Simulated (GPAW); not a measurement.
Two runs for the Li K edge of atom 2 in Li2O (Fm-3m). Run A: GPAW, PBE, full core hole (charged cell), 18-atom cell with 5.6 Å between holes, 4×4×4 k points, dipole transitions, Gaussian full width 0.9 eV up to 4 eV, rising linearly to 3.5 eV at 25 eV. Run B differs in one choice.

Energy from the lowest empty level; intensity scaled to a mean of 1 over the first 20 eV:

```csv
E (eV),A,B
-2.0,0.00,0.00
-1.5,0.00,0.00
-1.0,0.00,0.00
-0.5,0.02,0.02
0.0,0.16,0.14
0.5,0.62,0.55
1.0,1.20,1.08
1.5,1.92,1.77
2.0,2.08,2.09
2.5,1.17,1.32
3.0,0.58,0.63
3.5,0.45,0.48
4.0,0.61,0.45
4.5,2.00,1.44
5.0,3.42,3.20
5.5,3.26,3.59
6.0,2.22,2.66
6.5,1.38,1.60
7.0,1.11,1.14
7.5,0.86,0.93
8.0,0.58,0.66
8.5,0.43,0.48
9.0,0.36,0.40
9.5,0.31,0.34
10.0,0.31,0.31
10.5,0.37,0.34
11.0,0.49,0.42
11.5,0.64,0.55
12.0,0.78,0.70
12.5,0.85,0.81
13.0,0.83,0.84
13.5,0.77,0.80
14.0,0.69,0.73
14.5,0.64,0.67
15.0,0.65,0.63
15.5,0.71,0.65
16.0,0.83,0.74
16.5,0.95,0.86
17.0,1.02,0.97
17.5,1.03,1.03
18.0,0.97,1.02
18.5,0.88,0.95
19.0,0.79,0.86
19.5,0.70,0.77
20.0,0.61,0.69
20.5,0.53,0.60
21.0,0.46,0.52
21.5,0.39,0.45
22.0,0.34,0.39
22.5,0.30,0.34
23.0,0.28,0.30
23.5,0.27,0.27
24.0,0.26,0.26
24.5,0.27,0.26
25.0,0.27,0.26
25.5,0.27,0.27
26.0,0.27,0.27
26.5,0.26,0.27
27.0,0.24,0.26
27.5,0.23,0.25
28.0,0.22,0.23
28.5,0.22,0.22
29.0,0.22,0.21
29.5,0.22,0.21
30.0,0.23,0.21
```

**Question.** What was changed?
a) the k mesh of the field
b) the volume of the cell
c) the k mesh of the spectrum
d) the size of the supercell

(b): run B changes the volume scale from 1 to 0.97. Against the first run the r.m.s. difference is 12 %. A shift of +0.2 eV leaves 6 %. The highest intensity below 16 eV goes from 5.2 eV (3.53) to 5.4 eV (3.66). Other settings could leave a like mark; this is the one that was changed.

Measured cost of the runs behind these results (GPAW, PBE, Li2O, cutoff 500 eV), all on 2 MPI ranks of Arm Neoverse V2, shared host:

| run | atoms | k-mesh | spectrum's k-mesh | empty bands | core hole | wall time |
| --- | --- | --- | --- | --- | --- | --- |
| SCF | 3 | 9×9×9 | – | – | – | 4.7 s |
| core-level spectrum | 18 | 3×3×3 | 4×4×4 | 90 | FCH | 2 min |
| core-level spectrum | 18 | 3×3×3 | 4×4×4 | 88 | FCH | 1.9 min |

[Banner, clock and machine lines of the logs are left out without a mark of their own.]

[Logs are printed without paths, hosts, clocks, repeated set-up lines and the standing remarks that a program may print on its own settings, such as how far it seeks lower states.]

[Hosts, paths, dates, database ids (printed as entryN), source tags and the programs' standing remarks are cut or masked in the printed files.]

[Lists of maxima count a maximum above −3 eV only where it reaches 4 % of the highest in the window and stands out from its surroundings by 2 % of it (1.5 % where it reaches 55 %); shoulders and weaker maxima are passed over, and of the rest the first, up to two pre-edge ones and the few strongest are named.]
